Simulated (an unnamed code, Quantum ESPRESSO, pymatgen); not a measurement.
## How much do settings and programs move the PBE cell of LiNbO3?

The experiment: a structure determination of LiNbO3 (doi:10.1107/S0108768193012820, 1994; from the Crystallography Open Database) gives coordinates of symmetry R3c and, in the standard setting, a = 5.1513 Å, c = 13.8654 Å, at 300 K. Of 4 other database entries left by a screen for date, conditions and known doubts (one for each paper, copies merged, outliers from papers on other subjects dropped), 4 agree within 0.3 % on the edges; their volumes differ by -0.6 to 0.0 %. The database also has entries of this formula in R-3c and R-3, which weren't examined. The runs start from another database entry of the same phase, not among these (a = 5.1516 Å, c = 13.8690 Å). The calculations give a static lattice, without the thermal and zero-point expansion that the measured cell holds, so a cell somewhat smaller than measured can be the better one. Before PBE is judged against this, how far do numerical settings and the program move its result?

Program: the unnamed code. Level of theory: plane-wave DFT, scalar-relativistic, without spin-orbit coupling; levels PBE, program as each step says. Results are calculated unless marked as measured.

## 1. The structure

Symmetry: R3c, No. 161, trigonal system. The conventional cell has a = 5.152 Å, b = 5.152 Å, c = 13.869 Å, α = 90.00°, β = 90.00°, γ = 120.00°. Nearest to Li lie 6 O at 2.07 to 2.24 Å. Nearest to Nb lie 6 O at 1.88 to 2.13 Å. Nearest to O lie 2 Nb at 1.88 to 2.13 Å and 2 Li at 2.07 to 2.24 Å. Farther neighbours and most contacts between anions are not listed.

## 2. PBE, the base run

PBE is the base level; it sets the cell against which the other runs are read. The cutoff is 420 eV.

The input, input.yaml:

```yaml
crystal:
  lattice:
    - [2.5758, 1.4871388234, 4.623]
    - [-2.5758, 1.4871388234, 4.623]
    - [0.0, -2.9742776468, 4.623]
  atoms:
    - { symbol: Li, position: [0.2815, 0.2815, 0.2815] }
    - { symbol: Li, position: [0.7815, 0.7815, 0.7815] }
    - { symbol: Nb, position: [5.5e-05, 5.5e-05, 5.5e-05] }
    - { symbol: Nb, position: [0.500055, 0.500055, 0.500055] }
    - { symbol: O, position: [0.11231, 0.35836, 0.71959] }
    - { symbol: O, position: [0.71959, 0.11231, 0.35836] }
    - { symbol: O, position: [0.35836, 0.71959, 0.11231] }
    - { symbol: O, position: [0.21959, 0.85836, 0.61231] }
    - { symbol: O, position: [0.85836, 0.61231, 0.21959] }
    - { symbol: O, position: [0.61231, 0.21959, 0.85836] }
kpoints:
  mp_grid: { grid: [6, 6, 6] }
scf:
  occupations: { method: fermi_dirac, width: 0.05 }
hamiltonian:
  xc: pbe
  pseudopotentials: { kind: paw, paw: { folder: soft_1 } }
relax:
  f_tol: 0.01
  max_steps: 60
  cell: { stress_tol: 0.02 }
output:
  forces: true
  stress: true
  write_density: true
  write_potential: true
  elf: true
  volumetric_format: npy
```

On the command line:

```sh
$ dft run input.yaml --threads 8 --pin off --max-ram 16384MiB --backend cpu --events-out ev --progress --plain --runs-dir out
```

Numbers of over 12 decimals in the logs are rounded to 6 here.

The program printed:

```text
Engine: dft, aarch64-unknown-linux-gnu
Pseudopotentials: kind: paw
Pseudopotential: Li, paw, valence charge 3, recommended cutoff 420 eV (normal), soft_1/Li.paw
Pseudopotential: Nb, paw, valence charge 13, recommended cutoff 420 eV (normal), soft_1/Nb.paw
Pseudopotential: O, paw, valence charge 6, recommended cutoff 420 eV (normal), soft_1/O.paw
Functional definition: PBE
  parameter kappa = 0.804
  parameter beta = 0.066725
  exchange = pbe_x(kappa = kappa, mu = beta*pi^2/3)
  correlation = pbe_c(beta = beta)
Crystal: 10 atoms, lattice volume = 106.252 Å³
Basis set: ecut = 420 eV, 2091 PW (Γ), exchange–correlation on 80×80×80 points (8 copies of the dense FFT grid, shifted against one another)
Bands: 44, of which v1, the nominal top of the filled ones, is band 34 counted from 1 (33 counted from 0)
Symmetry: 6 space group operations
Space group: R3c (ITA 161), of the structure as read, at distance tolerance 4.7e-5 Å
k-points: 32 of 216 (time reversal used)
Non-local potential: Li, projectors of the file, l = 0: 3, l = 1: 2, l = 2: 1
Non-local potential: Nb, projectors of the file, l = 0: 3, l = 1: 2, l = 2: 2, l = 3: 1
Non-local potential: O, projectors of the file, l = 0: 2, l = 1: 2, l = 2: 1
PAW form: soft (Blöchl's): semilocal exchange-correlation on the pseudo side does not see the compensation charge
PAW one-centre angular grid: Li, 110 points (default); XC on 96 Gauss nodes
PAW one-centre angular grid: Nb, 590 points (default); XC on 64 Gauss nodes
PAW one-centre angular grid: O, 110 points (default); XC on 64 Gauss nodes
Initial density: superposition of atomic densities (chi_scale 0.1, normalization cell, long waves kept (reshape's long-wave potential 0.00 eV rms))
Initial wavefunctions: pseudopotential atomic-orbital guess
Functional: x = pbe(κ = 0.804, μ = 0.219515), c = pbe(β = 0.066725)
SCF iter   1: F=—  HF=-12931.265660 eV  |F-HF|=—  |Δ(HF+E_count)|=         —  Δρ=9.52e-2  dr2=9.93e0  ethr=3.10e-3  ⟨swp⟩=6.3  Hψ=5725  notcnv=0
preconditioner: auto → Resta (q_TF=auto, 2.533 Å⁻¹)  ε∞=4.9  [insulator: Δε(μ)=4.989 eV  Ē_g=12.670 eV  σ=0.050 eV  W_gap=1.00  n_scr=26 (ndim 8)  ℏωp=25.0 eV  f_vac=0.000  D(μ)=0.00/eV (n_scr^D=0)  ε∞_Penn≈4.9]
SCF iter   2: F=—  HF=-12929.577888 eV  |F-HF|=—  |Δ(HF+E_count)|=    1.69e0  Δρ=4.65e-2  dr2=9.79e-1  ethr=3.10e-3  ⟨swp⟩=2.7  Hψ=2664  notcnv=0  defer=125
SCF iter   3: F=—  HF=-12929.495916 eV  |F-HF|=—  |Δ(HF+E_count)|=   8.20e-2  Δρ=2.23e-2  dr2=2.82e-1  ethr=1.44e-3  ⟨swp⟩=2.0  Hψ=2054  notcnv=0  defer=125
SCF iter   4: F=—  HF=-12929.522609 eV  |F-HF|=—  |Δ(HF+E_count)|=   2.67e-2  Δρ=5.78e-3  dr2=2.28e-2  ethr=4.14e-4  ⟨swp⟩=3.0  Hψ=2504  notcnv=0  defer=125
SCF iter   5: F=—  HF=-12929.529224 eV  |F-HF|=—  |Δ(HF+E_count)|=   6.61e-3  Δρ=8.78e-4  dr2=8.16e-4  ethr=3.35e-5  ⟨swp⟩=2.0  Hψ=2003  notcnv=0  defer=125
SCF iter   6: F=—  HF=-12929.529690 eV  |F-HF|=—  |Δ(HF+E_count)|=   4.66e-4  Δρ=1.63e-4  dr2=3.96e-5  ethr=1.20e-6  ⟨swp⟩=2.2  Hψ=2047  notcnv=0  defer=125
SCF iter   7: F=—  HF=-12929.529723 eV  |F-HF|=—  |Δ(HF+E_count)|=   3.29e-5  Δρ=4.13e-5  dr2=2.38e-6  ethr=5.83e-8  ⟨swp⟩=2.0  Hψ=2074  notcnv=0  defer=125
SCF iter   8: F=-12929.529725 eV  HF=-12929.529725 eV  |F-HF|=7.43e-8  |Δ(HF+E_count)|=   1.65e-6  Δρ=7.11e-6  dr2=6.63e-8  ethr=1.47e-10  ⟨swp⟩=7.0  Hψ=9003  notcnv=0
SCF 1 converged in 8 iterations: F = -12929.529725 eV  dr2 = 6.63e-8
  greatest PAW one-centre occupation: 1.000 electrons in one spin orbital (limit 2), on the Li atom at site 1 (counted from 0), in its partial waves of l = 0
relax step   1: F+E_penalty+E_count = -12929.52972483 eV  Δ(F+E_penalty+E_count) = +0.000e0 eV  max|allowed force component| = 1.994e-1 eV/Å  Δτ_max = 0.0000 Å  P = +4.640 GPa  Ω = 106.252 Å³  (8 SCF iters, dr2 threshold 1.00e-7 eV, accepted)
[... from here on, the SCF cycles and remarks between the steps are left out ...]
relax step   2: F+E_penalty+E_count = -12929.55966384 eV  Δ(F+E_penalty+E_count) = -2.994e-2 eV  max|allowed force component| = 1.291e-1 eV/Å  Δτ_max = 0.0108 Å  P = +0.088 GPa  Ω = 108.454 Å³  energy of the carried Pulay correction = -5.053e-3 eV  (6 SCF iters, dr2 threshold 1.00e-6 eV, accepted)
relax step   3: F+E_penalty+E_count = -12929.56029003 eV  Δ(F+E_penalty+E_count) = -6.262e-4 eV  max|allowed force component| = 9.605e-2 eV/Å  Δτ_max = 0.0048 Å  P = -0.036 GPa  Ω = 108.644 Å³  energy of the carried Pulay correction = -5.484e-3 eV  (4 SCF iters, dr2 threshold 1.00e-6 eV, accepted)
relax step   4: F+E_penalty+E_count = -12929.56063388 eV  Δ(F+E_penalty+E_count) = -3.438e-4 eV  max|allowed force component| = 4.268e-2 eV/Å  Δτ_max = 0.0051 Å  P = -0.072 GPa  Ω = 108.860 Å³  energy of the carried Pulay correction = -5.975e-3 eV  (5 SCF iters, dr2 threshold 5.77e-7 eV, accepted)
relax step   5: F+E_penalty+E_count = -12929.56072959 eV  Δ(F+E_penalty+E_count) = -9.571e-5 eV  max|allowed force component| = 1.451e-2 eV/Å  Δτ_max = 0.0015 Å  P = -0.023 GPa  Ω = 108.909 Å³  energy of the carried Pulay correction = -6.086e-3 eV  (5 SCF iters, dr2 threshold 1.14e-7 eV, accepted)
relax step   6: F+E_penalty+E_count = -12929.56078617 eV  Δ(F+E_penalty+E_count) = -5.658e-5 eV  max|allowed force component| = 3.582e-3 eV/Å  Δτ_max = 0.0025 Å  P = -0.055 GPa  Ω = 108.910 Å³  energy of the carried Pulay correction = -6.088e-3 eV  (5 SCF iters, dr2 threshold 1.32e-8 eV, accepted)
relax step   7: F+E_penalty+E_count = -12929.56088868 eV  Δ(F+E_penalty+E_count) = -1.025e-4 eV  max|allowed force component| = 9.434e-4 eV/Å  Δτ_max = 0.0006 Å  P = -0.003 GPa  Ω = 108.871 Å³  energy of the carried Pulay correction = -5.998e-3 eV  (5 SCF iters, dr2 threshold 1.08e-8 eV, accepted)
relax step   8: F+E_penalty+E_count = -12929.56771647 eV  Δ(F+E_penalty+E_count) = -6.828e-3 eV  max|allowed force component| = 1.115e-3 eV/Å  Δτ_max = 0.0000 Å  P = +0.120 GPa  Ω = 108.871 Å³  stress off target by 1.29e-1 GPa  SCF on the basis re-selected at this cell (its energy is not comparable with the rows above)  (6 SCF iters)
relax step   9: F+E_penalty+E_count = -12929.56751518 eV  Δ(F+E_penalty+E_count) = +2.013e-4 eV  max|allowed force component| = 1.256e-3 eV/Å  Δτ_max = 0.0007 Å  P = -0.003 GPa  Ω = 108.976 Å³  energy of the carried Pulay correction = -2.405e-4 eV  (5 SCF iters, dr2 threshold 4.13e-8 eV, accepted)
relax step  10: F+E_penalty+E_count = -12929.56784911 eV  Δ(F+E_penalty+E_count) = -3.339e-4 eV  max|allowed force component| = 1.239e-3 eV/Å  Δτ_max = 0.0000 Å  P = -0.001 GPa  Ω = 108.976 Å³  stress off target by 1.86e-3 GPa  SCF on the basis re-selected at this cell (its energy is not comparable with the rows above)  (6 SCF iters)
basis re-selected at this cell: Δ(F+E_penalty+E_count) = -3.339e-4 eV, ΔP = +0.002 GPa vs the last step (what re-selecting the basis moved, of the pressure what is left beyond the Pulay correction that the steps carried, after the strain that the cell walked since its last selection, with what the two solves' SCF thresholds leave and, on support functions, any second-order correction that the steps lacked; it is no m [...]
SCF converged after 6 iterations
Free energy (F): -12929.567849 eV
Harris-Foulkes:  -12929.567849 eV  (|F-HF|=0.00e0)
Internal energy: -12929.567849 eV  (E = F + TS)
E sigma→0 (E₀):  -12929.567849 eV
Fermi energy:    8.680401 eV
--- Per-component energies (eV) ---
  E_band       = -545.734443
  E_kinetic    = 1789.348853
  E_local      = -4253.387815  (includes V_loc(G=0)·N_el)
  E_nonlocal   = 452.915556
  E_hartree    = 1482.503560
  E_xc         = -780.755912
  E_vxc        = -974.462313  (∫ρ·V_xc dr)
  E_paw        = -7184.543091  (= ΣΔE_a)
  E_vpaw       = -525.161071  (= ΣTr[D̂ρ^β])
  E_aug_tail   = 0.005222  (compensation charges beyond the density's cutoff)
  E_ewald      = -4435.654221
  E_smearing   = -0.000000  (= −TS)
  E_closure    = -0.000000  (closes the sum)
  Σ components = -12929.567849   (vs F -12929.567849, Δ=0.00e0)
--- Forces (eV/Å), atoms counted from 1 ---
  atom   1  Li     0.00000000    -0.00000000     0.00055582
  atom   2  Li     0.00000000     0.00000000     0.00055582
  atom   3  Nb     0.00000000     0.00000000     0.00051900
  atom   4  Nb    -0.00000000    -0.00000000     0.00051900
  atom   5  O      0.00118895    -0.00041878    -0.00035828
  atom   6  O     -0.00023180     0.00123905    -0.00035828
  atom   7  O     -0.00095715    -0.00082027    -0.00035828
  atom   8  O      0.00095715    -0.00082027    -0.00035828
  atom   9  O     -0.00118895    -0.00041878    -0.00035828
  atom  10  O      0.00023180     0.00123905    -0.00035828
  max |Σ_I F_I| component: 5.65e-8 eV/Å
--- Stress (GPa, compression-positive) ---
       -0.001859       0.000000      -0.000000
        0.000000      -0.001859      -0.000000
       -0.000000      -0.000000       0.000315
  P = ⅓ Tr σ = -0.0011 GPa (-0.011 kbar)
--- Band table (eV; the first three rows and the last of 32) ---
  k-point 0: bands = [... 30 lower, 6.2010, 6.4051, 6.9002, 6.9002, 10.4941, 10.4941, 10.9536, 11.9861, ... 6 higher]
  k-point 1: bands = [... 30 lower, 6.3881, 6.4703, 6.7736, 6.8168, 10.5296, 10.5456, 10.9406, 11.8661, ... 6 higher]
  k-point 2: bands = [... 30 lower, 6.4397, 6.5594, 6.6782, 6.8117, 10.5418, 10.7729, 11.2535, 11.5156, ... 6 higher]
  k-point 31: bands = [... 30 lower, 6.5926, 6.5926, 6.5926, 6.5926, 11.4663, 11.4663, 11.6680, 11.6680, ... 6 higher]
--- Relaxed structure (8 steps of the walk, 8 accepted, 2 SCFs on fresh bases) ---
  F+E_penalty+E_count = -12929.56784911 eV   max|allowed force component| = 1.239e-3 eV/Å   (the final SCF, on the basis selected at the relaxed cell)
  cell:  # Å, volume = 108.9762 Å³
    - [2.594880, 1.498155, 4.672038]
    - [-2.594880, 1.498155, 4.672038]
    - [2.2667567896600576e-18, -2.996310, 4.672038]
  atoms:
    - { symbol: Li, position: [0.281635, 0.281635, 0.281635] }
    - { symbol: Li, position: [0.781635, 0.781635, 0.781635] }
    - { symbol: Nb, position: [0.000504589, 0.000504589, 0.000504589] }
    - { symbol: Nb, position: [0.500505, 0.500505, 0.500505] }
    - { symbol: O, position: [0.110432, 0.358123, 0.721120] }
    - { symbol: O, position: [0.721120, 0.110432, 0.358123] }
    - { symbol: O, position: [0.358123, 0.721120, 0.110432] }
    - { symbol: O, position: [0.221120, 0.858123, 0.610432] }
    - { symbol: O, position: [0.858123, 0.610432, 0.221120] }
    - { symbol: O, position: [0.610432, 0.221120, 0.858123] }
```

The job ended after 17 s (8 threads of Arm Neoverse V2, shared host; peak memory 0.57 GiB; 2 min of CPU time).

Relaxation path:

```tsv
step	energy less that of the first step (eV)	largest force component (eV/Å)	pressure (GPa)	volume (Å³)
1	0.0000	0.1994	4.64	106.25
2	-0.0299	0.1291	0.09	108.45
3	-0.0306	0.0960	-0.04	108.64
4	-0.0309	0.0427	-0.07	108.86
5	-0.0310	0.0145	-0.02	108.91
6	-0.0311	0.0036	-0.05	108.91
7	-0.0312	0.0009	0.00	108.87
8*	-0.0380	0.0011	0.12	108.87
9	-0.0378	0.0013	0.00	108.98
10*	-0.0381	0.0012	0.00	108.98
```

Relaxation steps marked * repeat the geometry before them on a plane-wave basis chosen anew for their cell, so energy and pressure can jump there.

The run keeps the 6 symmetry operations that it works with, so distortions that break them were not tested.

```tsv
conventional cell, symmetrised	before	after	change
a (Å)	5.152	5.190	+0.7 %
b (Å)	5.152	5.190	+0.7 %
c (Å)	13.869	14.016	+1.1 %
volume (Å³/atom)	10.63	10.90	+2.6 %
```

Final coordinates:

```
Li Nb O
1.0
     2.59488    1.49815    4.67204
    -2.59488    1.49815    4.67204
     0.00000   -2.99631    4.67204
Li Nb O
2 2 6
Direct
  0.28164 0.28164 0.28164
  0.78164 0.78164 0.78164
  0.00050 0.00050 0.00050
  0.50050 0.50050 0.50050
  0.11043 0.35812 0.72112
  0.72112 0.11043 0.35812
  0.35812 0.72112 0.11043
  0.22112 0.85812 0.61043
  0.85812 0.61043 0.22112
  0.61043 0.22112 0.85812
```

Conventional cell: a = 5.1898 Å (+0.75 %), c = 14.0161 Å (+1.09 %); volume 10.898 Å³ an atom.

PBE: volume error +2.6 %.

## 3. PBE, cutoff 300 eV

This run takes the base input with another plane-wave cutoff. Stress converges more slowly with the basis than energy does, so cells feel a low cutoff first.

Edit input.yaml of step 2 so:

```diff
@@ -30,5 +30,3 @@
   stress: true
-  write_density: true
-  write_potential: true
-  elf: true
-  volumetric_format: npy
+basis:
+  ecutwfc: 300
```

The program printed:

```text
Warning: basis.ecutwfc = 300 eV is below the records' recommended 420 eV, and the density's cutoff is lower with it unless basis.ecutrho_ratio is high enough to keep the records' density cutoff: compare with a run at a higher cutoff
[...]
Crystal: 10 atoms, lattice volume = 106.252 Å³
[...]
- { symbol: Nb, position: [0.000979248, 0.000979248, 0.000979248] }
    - { symbol: Nb, position: [0.500979, 0.500979, 0.500979] }
    - { symbol: O, position: [0.110746, 0.357412, 0.720401] }
    - { symbol: O, position: [0.720401, 0.110746, 0.357412] }
    - { symbol: O, position: [0.357412, 0.720401, 0.110746] }
    - { symbol: O, position: [0.220401, 0.857412, 0.610746] }
    - { symbol: O, position: [0.857412, 0.610746, 0.220401] }
    - { symbol: O, position: [0.610746, 0.220401, 0.857412] }
[key lines of the parts left out:]
SCF converged after 5 iterations
Free energy (F): -12927.527797 eV
Fermi energy:    8.696435 eV
P = ⅓ Tr σ = 0.0027 GPa (0.027 kbar)
```

The job ended after 23 s (8 threads; peak memory 0.45 GiB).

Conventional cell: a = 5.1872 Å (+0.70 %), c = 14.0341 Å (+1.22 %); volume 10.901 Å³ an atom.

PBE, cutoff 300 eV: volume error +2.6 %, against +2.6 % for PBE; the edges move by 0.13 % at most.

## 4. PBE, cutoff 600 eV

This run takes the base input with another plane-wave cutoff. Stress converges more slowly with the basis than energy does, so cells feel a low cutoff first.

Edit input.yaml of step 3 so:

```diff
@@ -31,2 +31,2 @@
 basis:
-  ecutwfc: 300
+  ecutwfc: 600
```

The program printed:

```text
[...]
Crystal: 10 atoms, lattice volume = 106.252 Å³
Basis set: ecut = 600 eV, 3535 PW (Γ), exchange–correlation on 90×90×90 points (8 copies of the dense FFT grid, shifted against one another)
Bands: 44, of which v1, the nominal top of the filled ones, is band 34 counted from 1 (33 counted from 0)
Symmetry: 6 space group operations
[...]
- { symbol: Nb, position: [0.000498863, 0.000498863, 0.000498863] }
    - { symbol: Nb, position: [0.500499, 0.500499, 0.500499] }
    - { symbol: O, position: [0.110509, 0.358027, 0.721081] }
    - { symbol: O, position: [0.721081, 0.110509, 0.358027] }
    - { symbol: O, position: [0.358027, 0.721081, 0.110509] }
    - { symbol: O, position: [0.221081, 0.858027, 0.610509] }
    - { symbol: O, position: [0.858027, 0.610509, 0.221081] }
    - { symbol: O, position: [0.610509, 0.221081, 0.858027] }
[key lines of the parts left out:]
SCF converged after 5 iterations
Free energy (F): -12929.588205 eV
Fermi energy:    8.679786 eV
P = ⅓ Tr σ = -0.0022 GPa (-0.022 kbar)
```

Run time: 16 s. Hardware: 8 threads; peak memory 0.71 GiB; 2 min of CPU time.

Conventional cell: a = 5.1899 Å (+0.75 %), c = 14.0167 Å (+1.09 %); volume 10.899 Å³ an atom.

PBE, cutoff 600 eV: volume error +2.6 %, against +2.6 % for PBE; the edges move by 0.00 % at most.

## 5. PBE, k-mesh 8×8×8

This run takes the base input with another k-mesh, to see whether the cell has converged in Brillouin-zone sampling.

Edit input.yaml of step 4 so:

```diff
@@ -17,3 +17,3 @@
 kpoints:
-  mp_grid: { grid: [6, 6, 6] }
+  mp_grid: { grid: [8, 8, 8] }
 scf:
@@ -30,3 +30 @@
   stress: true
-basis:
-  ecutwfc: 600
```

The program printed:

```text
[...]
Crystal: 10 atoms, lattice volume = 106.252 Å³
Basis set: ecut = 420 eV, 2091 PW (Γ), exchange–correlation on 80×80×80 points (8 copies of the dense FFT grid, shifted against one another)
Bands: 44, of which v1, the nominal top of the filled ones, is band 34 counted from 1 (33 counted from 0)
Symmetry: 6 space group operations
[...]
- { symbol: Nb, position: [0.000504313, 0.000504313, 0.000504313] }
    - { symbol: Nb, position: [0.500504, 0.500504, 0.500504] }
    - { symbol: O, position: [0.110434, 0.358121, 0.721119] }
    - { symbol: O, position: [0.721119, 0.110434, 0.358121] }
    - { symbol: O, position: [0.358121, 0.721119, 0.110434] }
    - { symbol: O, position: [0.221119, 0.858121, 0.610434] }
    - { symbol: O, position: [0.858121, 0.610434, 0.221119] }
    - { symbol: O, position: [0.610434, 0.221119, 0.858121] }
[key lines of the parts left out:]
SCF converged after 5 iterations
Free energy (F): -12929.567873 eV
Fermi energy:    8.680407 eV
P = ⅓ Tr σ = -0.0009 GPa (-0.009 kbar)
```

Wall time 29 s (8 threads); peak memory 0.64 GiB.

Conventional cell: a = 5.1898 Å (+0.75 %), c = 14.0161 Å (+1.09 %); volume 10.898 Å³ an atom.

PBE, k-mesh 8×8×8: volume error +2.6 %, against +2.6 % for PBE; the edges move by 0.00 % at most.

(Continued in part 2 of 2.)

[Logs are printed without paths, hosts, clocks, repeated set-up lines and the standing remarks that a program may print on its own settings, such as how far it seeks lower states.]

[Hosts, paths, dates, database ids (printed as entryN), source tags and the programs' standing remarks are cut or masked in the printed files.]

[Quantum ESPRESSO's closing line is left out.]

[This study's Quantum ESPRESSO runs used version 7.5.]
